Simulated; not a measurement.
# CsBr with random displacements of 0.04 Å: spectral function in the small cell's zone, part 2 of 2

Wanted: the spectral function A(k,E) of CsBr with random displacements of 0.04 Å along the parent's path. Spin–orbit coupling is left out of the bands unless a step names it.

DFT, LDA, plane-wave PAW, default files, scalar-relativistic.

So far: The structure; Effective bands.

The database entry behind the starting cell differs from later determinations by our own check (0.1 to 0.3 % short, probably kX units), so it need not match the best structure at ambient conditions.

### Step 2. Effective bands (continued)

States with weight above 0.08 nearest the zero at Γ of the zone, within the window kept, -6.9 to 6.9 eV (levels that the program groups as degenerate share a row):

| E (eV) | weight, total |
| --- | --- |
| -6.30 | 0.98 |
| -6.30 | 0.99 |
| -0.01 | 0.28 |
| -0.01 | 0.31 |
| 0.00 | 0.90 |
| 0.00 | 0.66 |
| 0.00 | 0.74 |
| 4.13 | 1.00 |
| 4.69 | 1.00 |
| 4.69 | 1.00 |

States with weight above 0.08 nearest the zero at X of the zone, within the window kept, -6.9 to 6.9 eV (levels that the program groups as degenerate share a row):

| E (eV) | weight, total |
| --- | --- |
| -1.40 | 0.11 |
| -1.40 | 0.14 |
| -1.40 | 0.75 |
| -0.23 | 0.16 |
| -0.23 | 0.41 |
| -0.23 | 0.42 |
| -0.22 | 0.47 |
| -0.22 | 0.10 |
| -0.22 | 0.41 |
| 5.72 | 0.40 |

States with weight above 0.08 nearest the zero at M of the zone, within the window kept, -6.9 to 6.9 eV (levels that the program groups as degenerate share a row):

| E (eV) | weight, total |
| --- | --- |
| -0.59 | 0.44 |
| -0.59 | 0.27 |
| -0.59 | 0.35 |
| -0.59 | 0.39 |
| -0.59 | 0.10 |
| -0.59 | 0.44 |
| -0.01 | 0.26 |
| -0.01 | 0.49 |
| 0.00 | 0.19 |
| 5.00 | 0.36 |

States with weight above 0.08 nearest the zero at R of the zone, within the window kept, -6.9 to 6.9 eV (levels that the program groups as degenerate share a row):

| E (eV) | weight, total |
| --- | --- |
| -6.73 | 0.99 |
| -6.73 | 0.99 |
| -6.73 | 0.99 |
| -1.23 | 0.99 |
| -1.23 | 0.99 |
| -1.23 | 0.99 |

### Step 3. The host crystal

System of this step: CsBr. The structure is cubic, space group Pm-3m (No. 221). The conventional cell has a = 4.286 Å, b = 4.286 Å, c = 4.286 Å, α = 90.00°, β = 90.00°, γ = 90.00°. Nearest to Cs lie 8 Br at 3.71 Å. Br has 8 Cs at 3.71 Å nearest. Farther neighbours and most contacts between anions are not listed.

The perfect host is the reference for the supercell.

Input file input.yaml:

```yaml
crystal:
  lattice:
    - [4.286, 0.0, 0.0]
    - [0.0, 4.286, 0.0]
    - [0.0, 0.0, 4.286]
  atoms:
    - { symbol: Cs, position: [0.0, 0.0, 0.0] }
    - { symbol: Br, position: [0.5, 0.5, 0.5] }
kpoints:
  mp_grid: { grid: [6, 6, 6] }
  band_path:
    path:
      - [[0.0, 0.0, 0.0], [0.0, 0.5, 0.0], [0.5, 0.5, 0.0], [0.0, 0.0, 0.0], [0.5, 0.5, 0.5], [0.0, 0.5, 0.0]]
      - [[0.5, 0.5, 0.5], [0.5, 0.5, 0.0]]
    npoints: 11
scf:
  occupations: { method: fermi_dirac, width: 0.02 }
  n_extra_bands: 12
hamiltonian:
  xc: lda
  pseudopotentials: { kind: paw }
output:
  forces: true
  stress: true
  dos:
    projected: true
    de: 0.05
    e_range: [-30, 12]
    nscf_kmesh: { grid: [10, 10, 10] }
  fatbands: true
```

Started as:

```
> dft run input.yaml --threads 4 --pin off --max-ram 10240MiB --backend cpu --events-out ev --progress --plain --runs-dir out
```

Numbers of over 12 decimals in the logs are rounded to 6 here.

The program printed:

```text
[...]
Crystal: 2 atoms, lattice volume = 78.733 Å³
Basis set: ecut = 420 eV, 1551 PW (Γ)
Bands: 20, of which v1, the nominal top of the filled ones, is band 8 counted from 1 (7 counted from 0)
Symmetry: 48 space group operations
[...]
k-points: 20 of 216
[...]
SCF iter   1: F=—  HF=-8202.339703 eV  |F-HF|=—  |Δ(HF+E_count)|=         —  Δρ=3.79e-3  dr2=8.99e-3  ethr=1.77e-3  ⟨swp⟩=8.6  Hψ=2617  notcnv=0  defer=9
[...]
SCF iter   6: F=-8202.337926 eV  HF=-8202.337926 eV  |F-HF|=5.09e-11  |Δ(HF+E_count)|=   4.74e-8  Δρ=8.40e-7  dr2=5.84e-10  ethr=2.40e-10  ⟨swp⟩=8.4  Hψ=2372  notcnv=0
SCF 1 converged in 6 iterations: F = -8202.337926 eV  dr2 = 5.84e-10
[...]
NSCF: frozen V_eff on 68 k-points
[...]
SCF converged after 6 iterations
Free energy (F): -8202.337926 eV
[...]
Internal energy: -8202.337926 eV  (E = F + TS)
E sigma→0 (E₀):  -8202.337926 eV
Fermi energy:    4.888986 eV
[...]
--- Stress (GPa, compression-positive) ---
       -1.676812       0.000000       0.000000
        0.000000      -1.676812       0.000000
        0.000000       0.000000      -1.676812
  P = ⅓ Tr σ = -1.6768 GPa (-16.768 kbar)
--- Band table (eV; the first three rows and the last of 20) ---
  k-point 0: bands = [... 4 lower, -3.4965, 2.8025, 2.8025, 2.8025, 6.9363, 7.4960, 7.4960, 11.8831, ... 8 higher]
  k-point 1: bands = [... 4 lower, -3.4689, 2.3616, 2.7498, 2.7498, 7.6182, 7.6734, 8.1107, 11.6927, ... 8 higher]
  k-point 2: bands = [... 4 lower, -3.4122, 1.6878, 2.6404, 2.6404, 8.1481, 8.9986, 9.4928, 11.4868, ... 8 higher]
  k-point 19: bands = [... 4 lower, -3.9227, 1.5786, 1.5786, 1.5786, 11.0006, 11.0006, 11.0006, 11.6939, ... 8 higher]
```

The job ended after 1.4 s (4 threads of INTEL XEON PLATINUM 8581C at 2.10GHz (Emerald Rapids), shared host; peak memory 0.39 GiB).

This step gave:

- free energy: -8202.3379 eV
- Fermi energy: 4.889 eV
- symmetry operations: 48
- pressure: -1.677 GPa
- gap on the k-mesh: 4.134 eV
- gap on the path: 4.134 eV
- least direct gap on the path: 4.134 eV
- valence top on path: 0 eV

Electronic bands along the path, in eV, zero at the valence-band maximum; v1 is the highest filled band, c1 the lowest empty one:

| point | v4 | v3 | v2 | v1 | c1 | c2 | c3 |
| --- | --- | --- | --- | --- | --- | --- | --- |
| Γ | -6.30 | 0.00 | 0.00 | 0.00 | 4.13 | 4.69 | 4.69 |
| 0.45 of the way | -6.25 | -0.70 | -0.09 | -0.09 | 5.02 | 5.29 | 5.77 |
| X | -6.19 | -1.39 | -0.22 | -0.22 | 5.72 | 7.07 | 7.47 |
| 0.45 of the way | -6.16 | -1.03 | -0.40 | -0.13 | 5.69 | 6.22 | 7.49 |
| M | -6.12 | -0.59 | -0.59 | -0.01 | 5.00 | 5.28 | 7.10 |
| 0.55 of the way | -6.21 | -0.79 | -0.31 | -0.10 | 5.48 | 5.74 | 6.45 |
| Γ | -6.30 | 0.00 | 0.00 | 0.00 | 4.13 | 4.69 | 4.69 |
| 0.55 of the way | -6.54 | -0.65 | -0.65 | -0.56 | 6.73 | 7.08 | 7.08 |
| R | -6.72 | -1.22 | -1.22 | -1.22 | 8.20 | 8.20 | 8.20 |
| 0.55 of the way | -6.43 | -0.93 | -0.70 | -0.26 | 6.35 | 6.53 | 6.73 |
| X | -6.19 | -1.39 | -0.22 | -0.22 | 5.72 | 7.07 | 7.47 |
| jump to R | -6.72 | -1.22 | -1.22 | -1.22 | 8.20 | 8.20 | 8.20 |
| 0.55 of the way | -6.39 | -0.86 | -0.86 | -0.61 | 6.22 | 6.49 | 7.38 |
| M | -6.12 | -0.59 | -0.59 | -0.01 | 5.00 | 5.28 | 7.10 |

Of the projections kept (Cs s, Cs p, Br s, Br p, not projected), the largest for each band there; the rest of the weight can lie on other orbitals:

| point | v4 | v3 | v2 | v1 | c1 | c2 | c3 |
| --- | --- | --- | --- | --- | --- | --- | --- |
| Γ | Cs p 0.98 | Br p 0.97 | Br p 0.97 | Br p 0.97 | Cs s 0.75 | not projected 1.00 | not projected 1.00 |
| X | Cs p 1.00 | Br p 0.79 | Br p 0.98 | Br p 0.98 | not projected 1.00 | Cs s 0.63 | not projected 1.00 |
| M | Cs p 1.00 | Br p 0.94 | Br p 0.94 | Br p 1.00 | not projected 0.51 | not projected 1.00 | not projected 1.00 |
| Γ | Cs p 0.98 | Br p 0.97 | Br p 0.97 | Br p 0.97 | Cs s 0.75 | not projected 1.00 | not projected 1.00 |
| R | Cs p 1.00 | Br p 0.97 | Br p 0.97 | Br p 0.97 | not projected 0.97 | not projected 0.97 | not projected 0.97 |
| X | Cs p 1.00 | Br p 0.79 | Br p 0.98 | Br p 0.98 | not projected 1.00 | Cs s 0.63 | not projected 1.00 |

The electronic bands as a text plot (rows in eV):

```
    7.9 |           +                      +++++++        +++
    7.3 |      +++++ ++++++++            ++ +    +++   +++  +++++
    6.6 |    ++   +          +          ++++      +++++      +
    6.0 |   ++ ++++++     +++++       ++              ++++   ++
    5.4 |  ++++     ++++++++++++    ++                         ++
    4.7 |++++          +       ++++++
    4.1 |++                      +++
    3.5 |
    2.8 |
    2.2 |
    1.6 |
    1.0 |
    0.3 |
   -0.3 |**********************************        *******   ****
   -0.9 |   ***   *****  ******          **************   ******
   -1.6 |      ***                                     ***
   -2.2 |
   -2.8 |
   -3.5 |
   -4.1 |
   -4.7 |
   -5.3 |
   -6.0 | ***********************  ***                ****     **
   -6.6 |********************************************************
         Γ      X      M          Γ            R        X|R     M
```

The DOS has structure finer than the step of the table below, so its rows give means over 1 eV, whole bins alone (the curve runs from -21.2 to 12.0 eV). Peaks (eV: height): total -19.7: 14.5, -12.4: 10.8, -6.7: 11.0, -6.2: 11.2; Cs 5p -6.7: 10.6, -6.2: 11.1; Br 4p -0.8: 7.14, -0.1: 10.2; Br 4s -12.4: 9.62; Cs 6s -19.6: 0.383, -12.4: 1.06, 6.1: 0.635, 8.4: 0.536.

* holds the states left over by the projection beside any projected weight of its own. The DOS by E, zero at the valence-band maximum; means over each step; values in states/eV/cell:

| E (eV) | total | Cs 5p | Br 4p | Br 4s | Cs 6s | Cs 6p* | Cs 5s |
| --- | --- | --- | --- | --- | --- | --- | --- |
| -20 | 2.00 | 5.2e-4 | 0.00674 | 2.6e-4 | 0.0595 | 0 | 1.93 |
| -19 | 0 | 0 | 0 | 0 | 0 | 0 | 0 |
| -18 | 0 | 0 | 0 | 0 | 0 | 0 | 0 |
| -17 | 0 | 0 | 0 | 0 | 0 | 0 | 0 |
| -16 | 0 | 0 | 0 | 0 | 0 | 0 | 0 |
| -15 | 0 | 0 | 0 | 0 | 0 | 0 | 0 |
| -14 | 0 | 0 | 0 | 0 | 0 | 0 | 0 |
| -13 | 0.172 | 0.00157 | 7.1e-5 | 0.153 | 0.0168 | 0 | 0 |
| -12 | 1.83 | 0.0121 | 9.0e-4 | 1.71 | 0.103 | 0 | 0 |
| -11 | 0 | 0 | 0 | 0 | 0 | 0 | 0 |
| -10 | 0 | 0 | 0 | 0 | 0 | 0 | 0 |
| -9 | 0 | 0 | 0 | 0 | 0 | 0 | 0 |
| -8 | 0 | 0 | 0 | 0 | 0 | 0 | 0 |
| -7 | 3.16 | 3.04 | 0.0790 | 0.0180 | 0.0213 | 0.00220 | 0 |
| -6 | 2.84 | 2.79 | 0.0231 | 0.00699 | 0.0169 | 0.00158 | 0 |
| -5 | 0 | 0 | 0 | 0 | 0 | 0 | 0 |
| -4 | 0 | 0 | 0 | 0 | 0 | 0 | 0 |
| -3 | 0 | 0 | 0 | 0 | 0 | 0 | 0 |
| -2 | 0 | 0 | 0 | 0 | 0 | 0 | 0 |
| -1 | 3.16 | 0 | 2.89 | 0.00682 | 0.140 | 0.125 | 0 |
| 0 | 2.84 | 0 | 2.75 | 0.00134 | 0.00878 | 0.0774 | 0 |
| 1 | 0 | 0 | 0 | 0 | 0 | 0 | 0 |
| 2 | 0 | 0 | 0 | 0 | 0 | 0 | 0 |
| 3 | 0 | 0 | 0 | 0 | 0 | 0 | 0 |
| 4 | 0.00836 | 0 | 2.2e-4 | 0.00180 | 0.00604 | 3.0e-4 | 0 |
| 5 | 0.664 | 0 | 0.0145 | 0.0264 | 0.163 | 0.461 | 0 |
| 6 | 2.95 | 0 | 0.0660 | 0.0523 | 0.560 | 2.28 | 0 |
| 7 | 2.35 | 0 | 0.0389 | 0.00427 | 0.189 | 2.12 | 0 |
| 8 | 3.22 | 0 | 0.0559 | 0.00695 | 0.181 | 2.98 | 0 |
| 9 | 2.53 | 0 | 0.0362 | 0.00509 | 0.271 | 2.22 | 0 |
| 10 | 1.13 | 0 | 0.00570 | 7.0e-4 | 0.0453 | 1.08 | 0 |
| 11 | 2.17 | 0 | 0.00335 | 7.8e-4 | 0.0305 | 2.13 | 0 |

The spectra weight each projected shell by its atomic cross section (Dirac–Hartree–Slater) and angular factor, for unpolarised light with the analyser at 60° from the beam. Broadening, on top of any smearing of the DOS itself: a Gaussian of 0.2 eV and a Lorentzian of 0.1 eV plus 0.08 times the binding energy (full widths), Fermi edge at 300 K. Curves are cut 10 eV under the photon energy, above any shell that the free atom's threshold puts out of reach, or at the lower edge of the window: 11.2 eV at 21.2 eV, 21.3 eV at 60 eV, 21.3 eV at 150 eV, 21.3 eV at 1486.7 eV and 21.3 eV at 8047.8 eV. Dipole terms alone, which is rough above 3 keV; no background, satellites or final-state effects.

How the area divides among the shells (%):

| shell | 21.2 eV | 60 eV | 150 eV | 1486.7 eV | 8047.8 eV |
| --- | --- | --- | --- | --- | --- |
| Cs 5s | 0.0 | 11.2 | 16.9 | 14.5 | 24.7 |
| Cs 5p | 56.6 | 47.2 | 29.9 | 40.3 | 41.4 |
| Br 4s | 0.0 | 15.3 | 20.2 | 14.6 | 19.4 |
| Br 4p | 43.4 | 25.9 | 32.7 | 30.4 | 14.2 |

At this level the gap is 4.13 eV on the path.

### Step 4. Summary of results

| Property | Result |
| --- | --- |
| least gap of the main run, on its meshes and path | 4.13 eV |
| valence top among the solved points | 0.00 eV, weight 0.66 at (0.00, 0.00, 0.00) of the small cell's zone |
| conduction bottom among the solved points | 4.13 eV, weight 1.00 at (0.00, 0.00, 0.00) of the small cell's zone |
| weight of the stored levels near the edges (6 eV each way at most) held by levels of under half a state | 30 %, in 7.2 levels a point |
| strongest listed peak within 13 eV of the zero, at 1486.7 eV | 6.6 eV binding, mostly Cs 5p |
| strongest listed peak within 13 eV of the zero, at 21.2 eV | 6.6 eV binding, mostly Cs 5p |

**Reading.** In CsBr with random displacements of 0.04 Å, 59 % of the unfolded weight of the stored levels near the edges (6 eV each way at most) lies in levels of weight 0.8 or more, which follow one band of the small cell, and 30 % in levels under 0.5 (counting the strongest levels, 40 or so a point); close or degenerate levels can share a band's weight without a visible splitting, and the cell has a gap of 4.13 eV. At 21.2 eV the valence spectrum has its highest listed peaks within 10.8 eV at 0.2 eV (Br 4p), 0.8 eV (Br 4p) and 6.6 eV (Cs 5p). At 1486.7 eV the valence spectrum has its highest listed peaks within 13 eV at 0.2 eV (Br 4p), 0.8 eV (Br 4p), 6.6 eV (Cs 5p) and 12.4 eV (Br 4s). The shell named is the one with most of the intensity, cross sections included, not always the one with most states there. In the main run, from 1486.7 eV towards hard X-rays the Cs 5s share grows by 12 points, as its cross section falls more slowly with photon energy than those of the shells it gains on. The spectra rest on a 4×4×4 mesh, so closely spaced maxima can be ripples of the mesh. Spin–orbit coupling is left out, which matters for the heavy atoms here. Semilocal Kohn–Sham gaps are too small. Point labels of the unfolded spectra are those of the small cell's ideal zone; band tables of other cells use their own zones, and a strained cell shifts the points a little. One cell of 16 atoms and one direction of each star were sampled; over many such cells the split levels would merge into broadened bands.

[Logs are printed without paths, hosts, clocks, repeated set-up lines and the standing remarks that a program may print on its own settings, such as how far it seeks lower states.]

[Hosts, paths, dates, database ids (printed as entryN), source tags and the programs' standing remarks are cut or masked in the printed files.]

[Maps of the electrostatic potential energy from the program leave out the sawtooth potential of an applied field or a dipole correction, so their vacuum need not be flat; work functions include it.]
